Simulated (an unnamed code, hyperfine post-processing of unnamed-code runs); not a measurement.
# LiFePO4: working out a paramagnetic 7Li shift

A spin-polarised calculation (DFT, PBEsol+U, plane-wave PAW, default files (PAW set soft_2), collinear spin, scalar-relativistic; the unnamed code) with all Fe moments parallel (S = 2 each) puts a spin density ρ↑ − ρ↓ of 0.002279 e/Å³, counted along the moments, at one Li nucleus (6 Fe through links of 94° (4), 111° (2) and 122° (2)). Take g = 2, spin-only moments and Θ = 0 K (a pure Curie law); γ/2π of 7Li is 16.5483 MHz/T.

**Task.** Find the contact field, the hyperfine constant and the contact shift at 320 K and 270 K, supposing that the crystal is a paramagnet with these local moments at both.

1. A spin density ρ_s carries a moment density μB ρ_s, and the contact field is B_c = (2μ₀/3) μB ρ_s. For 1 e/Å³ that is 7.769 T, so B_c = 0.01771 T.

2. With H = A S·I summed over the ions, A = γB_c/(2πS) = 16.5483 × 0.01771 / 2 = 0.147 MHz.

3. In a field B0 the paramagnet reaches only a fraction of saturation, M/M_sat = g μB (S + 1) B0 / [3 k_B (T − Θ)]. At 320 K this is 4.1982e-03 per tesla, or 1.97 % at 4.7 T.

4. The shift is that fraction of B_c over B0, so B0 drops out: δ = 0.01771 × 4.1982e-03 × 10⁶ = 74 ppm at 320 K.

5. At 270 K it scales by (320 − Θ)/(270 − Θ) = 1.185, to 88 ppm.

6. The sign says that the spin at the nucleus is parallel to the Fe moments, as where half-filled orbitals delocalise onto the site. Over this level and the 1 other of the session's ladder with the same moment and an open gap (any hybrids aside), the field runs from 0.0158 to 0.0177 T. Spin flips in this cell gave a rough Θ of -36 K, not relied on, which would scale the first shift by 0.90. Orbital and pseudocontact parts are not included.

Measured cost: 2.7 min on 4 threads of Arm Neoverse V1, shared host (unnamed code, SCF and fields at the nuclei, PBEsol+U, spin-polarised, LiFePO4, 28 atoms, k-mesh 6×3×4, cutoff 420 eV).

[Hosts, paths, dates, database ids (printed as entryN), source tags and the programs' standing remarks are cut or masked in the printed files.]
